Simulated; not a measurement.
# SnS2 (Berndtite-2T): what the settings do to the optical spectrum

Settings are changed, step by step, from a base run on SnS2 (Berndtite-2T). The cell comes from an older database entry, whose edges can differ from later determinations, mostly by under a per cent.

Calculated with an electronic-structure code; DFT, PBE, plane-wave PAW, default files, scalar-relativistic, independent-particle optical response without local fields.

This is a report of a sequence of runs, with most program output left out.

The database entry behind the starting cell differs from later determinations by our own check (c about 0.5 % short), so it need not match the best structure at ambient conditions.

In doubt: masses and optical values from hybrid runs of this build are listed as unsure, which bears on optical spectra.

### 1. Set-up

Symmetry: P-3m1, No. 164, trigonal system. The conventional cell has a = 3.639 Å, b = 3.639 Å, c = 5.868 Å, α = 90.00°, β = 90.00°, γ = 120.00°. Nearest to Sn lie 6 S at 2.56 Å. Nearest to S lie 3 Sn at 2.56 Å. Farther neighbours and most contacts between anions are not listed.

### 2. Spectrum

The spectrum is a sum over vertical transitions between filled and empty bands at the fixed density, so many empty bands are needed.

Input file input.yaml:

```yaml
crystal:
  lattice:
    - [3.639, 0.0, 0.0]
    - [-1.8195, 3.1514664444, 0.0]
    - [0.0, 0.0, 5.868]
  atoms:
    - { symbol: Sn, position: [0.0, 0.0, 0.0] }
    - { symbol: S, position: [0.6666666667, 0.3333333333, 0.75] }
    - { symbol: S, position: [0.3333333333, 0.6666666667, 0.25] }
kpoints:
  mp_grid: { grid: [7, 7, 4] }
scf:
  occupations: { method: fixed }
hamiltonian:
  xc: pbe
  pseudopotentials: { kind: paw }
output:
  optics:
    e_range: [0, 20]
    de: 0.05
    sigma: 0.1
    nscf_kmesh: { grid: [9, 9, 5] }
    bands: { spectra_wanted_up_to: 20 }
```

Started as:

```console
$ dft run input.yaml --threads 4 --pin off --max-ram 8192MiB --backend cpu --events-out ev --progress --plain --runs-dir out
```

Elapsed: 50 s, on 4 threads of Arm Neoverse V1, shared host; peak memory 0.97 GiB; 3.3 min of CPU time.

Numbers from this step:

| Property | Result |
| --- | --- |
| electronic dielectric constant ε∞, mean over x, y and z (by symmetry where fewer were run) | 8.782 |
| absorption onset, first axis (α over 10⁴ cm⁻¹, or the direct gap if that lies higher) | 1.936 eV |
| main peak of Im epsilon, first axis | 5.531 eV |
| photocurrent from vertical transitions in a film 500 nm thick on a perfect mirror (two passes), AM1.5G, no front reflection, all carriers collected | 15.57 mA/cm² |
| least direct gap on the mesh | 1.936 eV |
| bands summed | 47 |
| spectra valid up to | 29.11 eV |
| program's estimate of the k-sum error in Im epsilon | 0.07 % |
| electrons in the f-sum | 19.33 |

The Im ε has structure finer than the step of the table below, so its rows give means over 0.5 eV, whole bins alone (the curve runs from 0 to 20 eV). Peaks (eV: height): E ∥ x or y 4.35: 16.0, 5.55: 16.7, 6.35: 11.1, 8.90: 6.45; E ∥ z 2.55: 7.03, 5.60: 15.9, 6.35: 17.1.

The Im ε by photon energy; means over each step:

```tsv
photon energy (eV)	E ∥ x or y	E ∥ z
1.5	2.3e-4	7.4e-5
2.0	0.689	2.04
2.5	2.58	6.75
3.0	4.82	5.67
3.5	5.17	3.79
4.0	13.3	3.29
4.5	14.1	4.32
5.0	14.2	7.24
5.5	15.6	13.8
6.0	10.5	14.5
6.5	9.56	15.2
7.0	6.20	9.94
7.5	4.78	5.56
8.0	3.19	3.52
8.5	4.33	4.15
9.0	5.36	5.07
9.5	3.50	4.12
10.0	2.79	3.50
10.5	2.13	2.60
11.0	1.89	1.78
11.5	1.66	1.54
12.0	1.28	1.38
12.5	1.08	1.41
13.0	1.06	1.11
13.5	1.02	0.920
14.0	0.845	0.671
14.5	0.642	0.570
15.0	0.528	0.444
15.5	0.419	0.384
16.0	0.374	0.406
16.5	0.349	0.386
17.0	0.313	0.361
17.5	0.297	0.311
18.0	0.252	0.295
18.5	0.205	0.251
19.0	0.197	0.229
19.5	0.180	0.210
```

### 3. Base functional on a coarse mesh, 7×7×4

To tell the functional's effect from that of the sum over k, the base functional is repeated as a sum at the points of a coarse mesh.

input.yaml, the sections that differ from step 2:

```yaml
kpoints:
  mp_grid: { grid: [5, 5, 3] }
scf:
  occupations: { method: fixed }
  n_extra_bands: 14
output:
  optics:
    e_range: [0, 12]
    de: 0.05
    sigma: 0.2
    nscf_kmesh: { grid: [7, 7, 4] }
    kdotp_interpolation: "off"
    bands: scf
# crystal, hamiltonian: as in step 2
```

Wall time 1.6 s (4 threads); peak memory 0.37 GiB; 4.8 s of CPU time.

This step gave:

- electronic dielectric constant ε∞, mean over x, y and z (by symmetry where fewer were run): 8.888
- least direct gap on the mesh: 1.928 eV
- bands summed: 27
- spectra valid up to: 12.56 eV
- electrons in the f-sum: 15.07

The sum runs over mesh points 0.28 Å⁻¹ apart with no interpolation, so peaks are partly noise of the mesh and static values carry its error.

The runs together, line E ∥ x or y. The Im ε, E ∥ x or y by photon energy; read off at these points:

```tsv
photon energy (eV)	base run	base functional on a coarse mesh, 7×7×4
1.0	0	0
2.0	0.742	1.41
3.0	5.29	3.83
4.0	14.6	22.0
4.4	15.8	12.8
5.0	15.4	14.9
5.5	16.7	15.4
5.6	16.3	13.5
6.0	9.76	10.6
6.4	10.9	10.5
7.0	6.06	7.38
8.0	3.02	2.38
9.0	5.58	5.44
10.0	2.75	3.08
11.0	1.92	1.68
12.0	1.27	1.24
13.0	1.07	-
14.0	0.839	-
15.0	0.527	-
16.0	0.380	-
17.0	0.307	-
18.0	0.252	-
19.0	0.198	-
20.0	0.147	-
```

ε∞ goes from 8.78 to 8.89 and the least direct gap goes from 1.94 to 1.93 eV, in 3.3 % of the base run's time. The lines are 0.2 eV wide here and 0.1 eV there, which moves peaks by itself. This run lacks the estimate for the higher bands; the summed bands alone gave 8.73 in the other.

### 4. Hybrid HSE06

With a share of exact exchange the empty bands move up; the electron-hole attraction is still left out at this level.

This step: DFT, HSE06, plane-wave PAW, default files, scalar-relativistic, independent-particle optical response without local fields.

input.yaml: that of step 3 with these lines changed.

```diff
@@ -15,3 +15,3 @@
 hamiltonian:
-  xc: pbe
+  xc: hse06
   pseudopotentials: { kind: paw }
@@ -23,3 +23,2 @@
     nscf_kmesh: { grid: [7, 7, 4] }
-    kdotp_interpolation: "off"
     bands: scf
```

Run time: 7.8 min. Hardware: 4 threads; peak memory 1.2 GiB.

This step gave:

* electronic dielectric constant ε∞, mean over x, y and z (by symmetry where fewer were run): 6.776
* least direct gap on the mesh: 2.788 eV
* spectra valid up to: 11.10 eV
* electrons in the f-sum: 16.94

The sum runs over mesh points 0.28 Å⁻¹ apart with no interpolation, so peaks are partly noise of the mesh and static values carry its error.

The runs together, line E ∥ x or y. Table of Im ε, E ∥ x or y by photon energy; read off at these points:

```tsv
photon energy (eV)	yardstick	hybrid HSE06
1.250	0	0
1.500	0.00365	0
1.750	0.211	0
2.000	1.41	0
2.250	1.36	1.3e-4
2.500	3.15	0.0258
2.700	5.90	0.274
2.750	5.71	0.409
3.000	3.83	1.04
3.250	4.89	0.511
3.500	3.65	2.66
3.750	9.28	3.82
4.000	22.0	2.47
4.250	14.4	3.56
4.500	13.5	2.78
4.750	12.9	6.33
4.950	15.3	16.0
5.000	14.9	17.1
5.050	13.8	17.2
5.250	11.1	13.3
5.500	15.4	12.8
5.750	10.8	12.6
6.000	10.6	13.0
6.250	9.50	7.72
6.500	10.5	11.7
6.650	9.90	13.5
6.750	9.40	12.1
7.000	7.38	10.5
7.250	5.44	8.42
7.500	5.02	9.73
7.750	3.92	9.50
8.000	2.38	8.29
8.250	2.64	7.03
8.500	4.94	5.02
8.750	5.60	4.65
8.850	6.03	4.49
9.000	5.44	3.90
9.250	3.75	2.77
9.500	3.66	2.56
9.750	3.35	4.72
10.000	3.08	5.57
10.250	2.08	4.93
10.500	1.97	3.26
10.750	2.03	3.68
11.000	1.68	3.03
11.250	1.60	-
11.500	1.80	-
11.750	1.69	-
12.000	1.24	-
```

Against “base functional on a coarse mesh, 7×7×4”: ε∞ goes from 8.89 to 6.78 and the least direct gap goes from 1.93 to 2.79 eV, at 287 times that run's time.

### 5. Functional LDA

The cell stays as it is, so only the potential changes with the functional.

This step: DFT, LDA, plane-wave PAW, default files, scalar-relativistic, independent-particle optical response without local fields.

Input file input.yaml:

```yaml
crystal:
  lattice:
    - [3.639, 0.0, 0.0]
    - [-1.8195, 3.1514664444, 0.0]
    - [0.0, 0.0, 5.868]
  atoms:
    - { symbol: Sn, position: [0.0, 0.0, 0.0] }
    - { symbol: S, position: [0.6666666667, 0.3333333333, 0.75] }
    - { symbol: S, position: [0.3333333333, 0.6666666667, 0.25] }
kpoints:
  mp_grid: { grid: [7, 7, 4] }
scf:
  occupations: { method: fixed }
hamiltonian:
  xc: lda
  pseudopotentials: { kind: paw }
output:
  optics:
    e_range: [0, 20]
    de: 0.05
    sigma: 0.1
    nscf_kmesh: { grid: [9, 9, 5] }
    bands: { spectra_wanted_up_to: 20 }
```

Run time: 50 s. Hardware: 4 threads; peak memory 0.96 GiB; 3.3 min of CPU time.

This step gave:

| Property | Result |
| --- | --- |
| electronic dielectric constant ε∞, mean over x, y and z (by symmetry where fewer were run) | 9.525 |
| absorption onset, first axis (α over 10⁴ cm⁻¹, or the direct gap if that lies higher) | 1.735 eV |
| main peak of Im epsilon, first axis | 5.335 eV |
| photocurrent from vertical transitions in a film 500 nm thick on a perfect mirror (two passes), AM1.5G, no front reflection, all carriers collected | 21.01 mA/cm² |
| least direct gap on the mesh | 1.721 eV |
| bands summed | 47 |
| spectra valid up to | 28.86 eV |
| electrons in the f-sum | 19.33 |

The Im ε, E ∥ x or y has structure finer than the step of the table below, so its rows give means over 0.5 eV, whole bins alone (the curve runs from 0 to 20 eV). Peaks (eV: height): base run 4.35: 16.0, 5.55: 16.7, 6.35: 11.1, 8.90: 6.45; functional LDA 4.25: 16.6, 5.35: 17.0, 6.20: 11.1, 8.75: 6.27.

The runs together, line E ∥ x or y. The Im ε, E ∥ x or y by photon energy; means over each step:

```tsv
photon energy (eV)	base run	functional LDA
1.0	0	0
1.5	2.3e-4	0.0539
2.0	0.689	1.56
2.5	2.58	4.00
3.0	4.82	5.46
3.5	5.17	7.34
4.0	13.3	15.6
4.5	14.1	15.1
5.0	14.2	15.5
5.5	15.6	14.7
6.0	10.5	10.0
6.5	9.56	8.36
7.0	6.20	5.80
7.5	4.78	4.20
8.0	3.19	3.07
8.5	4.33	4.87
9.0	5.36	4.77
9.5	3.50	3.27
10.0	2.79	2.70
10.5	2.13	2.13
11.0	1.89	1.84
11.5	1.66	1.56
12.0	1.28	1.17
12.5	1.08	1.07
13.0	1.06	1.02
13.5	1.02	0.989
14.0	0.845	0.772
14.5	0.642	0.614
15.0	0.528	0.494
15.5	0.419	0.399
16.0	0.374	0.366
16.5	0.349	0.336
17.0	0.313	0.300
17.5	0.297	0.282
18.0	0.252	0.240
18.5	0.205	0.200
19.0	0.197	0.190
19.5	0.180	0.163
```

ε∞ goes from 8.78 to 9.53, the least direct gap goes from 1.94 to 1.72 eV, the onset goes from 1.94 to 1.74 eV and the main peak goes from 5.53 to 5.34 eV, at about the same cost.

### 6. Spin-orbit coupling

Spin-orbit coupling splits p, d and f bands, most on heavy atoms, and doubles the states to solve for.

This step: DFT, PBE, plane-wave PAW, default files, with spin-orbit coupling, independent-particle optical response without local fields.

input.yaml: that of step 5 with these lines changed.

```diff
@@ -14,4 +14,7 @@
 hamiltonian:
-  xc: lda
-  pseudopotentials: { kind: paw }
+  xc: pbe
+  pseudopotentials: { kind: paw_fr }
+magnetization:
+  noncollinear: true
+  spin_orbit: true
 output:
```

Run time: 8.6 min. Hardware: 4 threads; peak memory 2.1 GiB; 34 min of CPU time.

This step gave:

| Property | Result |
| --- | --- |
| electronic dielectric constant ε∞, mean over x, y and z (by symmetry where fewer were run) | 8.791 |
| absorption onset, first axis (α over 10⁴ cm⁻¹, or the direct gap if that lies higher) | 1.939 eV |
| main peak of Im epsilon, first axis | 5.441 eV |
| photocurrent from vertical transitions in a film 500 nm thick on a perfect mirror (two passes), AM1.5G, no front reflection, all carriers collected | 15.52 mA/cm² |
| least direct gap on the mesh | 1.939 eV |
| bands summed | 92 |
| spectra valid up to | 28.66 eV |
| program's estimate of the k-sum error in Im epsilon | 0.06 % |
| electrons in the f-sum | 19.01 |

The Im ε, E ∥ x or y has structure finer than the step of the table below, so its rows give means over 0.5 eV, whole bins alone (the curve runs from 0 to 20 eV). Peaks (eV: height): base run 4.35: 16.0, 5.55: 16.7, 6.35: 11.1, 8.90: 6.45; spin-orbit coupling 4.35: 16.0, 5.45: 16.4, 6.35: 11.1, 8.85: 6.37.

The runs together, line E ∥ x or y. Table of Im ε, E ∥ x or y by photon energy; means over each step:

```tsv
photon energy (eV)	base run	spin-orbit coupling
1.5	2.3e-4	2.1e-4
2.0	0.689	0.690
2.5	2.58	2.59
3.0	4.82	4.83
3.5	5.17	5.27
4.0	13.3	13.3
4.5	14.1	14.3
5.0	14.2	14.4
5.5	15.6	15.3
6.0	10.5	10.3
6.5	9.56	9.44
7.0	6.20	6.16
7.5	4.78	4.79
8.0	3.19	3.24
8.5	4.33	4.31
9.0	5.36	5.34
9.5	3.50	3.53
10.0	2.79	2.80
10.5	2.13	2.15
11.0	1.89	1.89
11.5	1.66	1.66
12.0	1.28	1.28
12.5	1.08	1.08
13.0	1.06	1.07
13.5	1.02	1.02
14.0	0.845	0.849
14.5	0.642	0.645
15.0	0.528	0.530
15.5	0.419	0.421
16.0	0.374	0.375
16.5	0.349	0.349
17.0	0.313	0.314
17.5	0.297	0.298
18.0	0.252	0.254
18.5	0.205	0.204
19.0	0.197	0.196
19.5	0.180	0.181
```

ε∞ hardly moves (8.782 to 8.791), the least direct gap stays at 1.94 eV, the onset stays at 1.94 eV and the main peak goes from 5.53 to 5.44 eV, at 10 times the base run's time.

### 7. Cost and result

Times are for 4 threads of Arm Neoverse V1, shared host. The series side by side:

```tsv
no.	run	electronic dielectric constant ε∞, mean over x, y and z (by symmetry where fewer were run)	least direct gap on the mesh (eV)	time	memory (GiB)
1	spectrum	8.782	1.936	50 s	0.97
2	base functional on a coarse mesh, 7×7×4 (k not converged)	8.888	1.928	1.6 s	0.37
3	hybrid HSE06 (k not converged)	6.776	2.788	7.8 min	1.2
4	functional LDA	9.525	1.721	50 s	0.96
5	spin-orbit coupling	8.791	1.939	8.6 min	2.1
```

### 8. Summary of results

```
electronic dielectric constant ε∞, mean over x, y and z (by symmetry where fewer were run) (independent particles)                                  : 8.78
absorption onset, first axis (α over 10⁴ cm⁻¹, or the direct gap if that lies higher)                                                               : 1.94 eV
main peak of Im epsilon, first axis                                                                                                                 : 5.53 eV
photocurrent from vertical transitions in a film 500 nm thick on a perfect mirror (two passes), AM1.5G, no front reflection, all carriers collected : 15.6 mA/cm²
```

**Reading.** ε∞ moves most in “hybrid HSE06, against base functional on a coarse mesh, 7×7×4” (-24 %) and “functional LDA” (+8 %). It changes by under 1 % in “spin-orbit coupling”. Absorption passes 10⁴ cm⁻¹ from the direct gap on, 1.94 eV, inside the visible range. Across the runs of step 7 the electronic dielectric constant ε∞, mean over x, y and z (by symmetry where fewer were run) runs from 6.78 (hybrid HSE06 (k not converged)) to 9.53 (functional LDA), while the wall time spans a factor of 319. Excitons and phonon-assisted transitions are missing, and so are local fields; PBE gaps are as a rule too small, which pulls the onset down and ε∞ up. In the base run ε includes the program's bounded estimate of what the bands above those summed add. Spin-orbit coupling is left out of the base run although heavy atoms are present.

[Logs are printed without paths, hosts, clocks, repeated set-up lines and the standing remarks that a program may print on its own settings, such as how far it seeks lower states.]

[Hosts, paths, dates, database ids (printed as entryN), source tags and the programs' standing remarks are cut or masked in the printed files.]
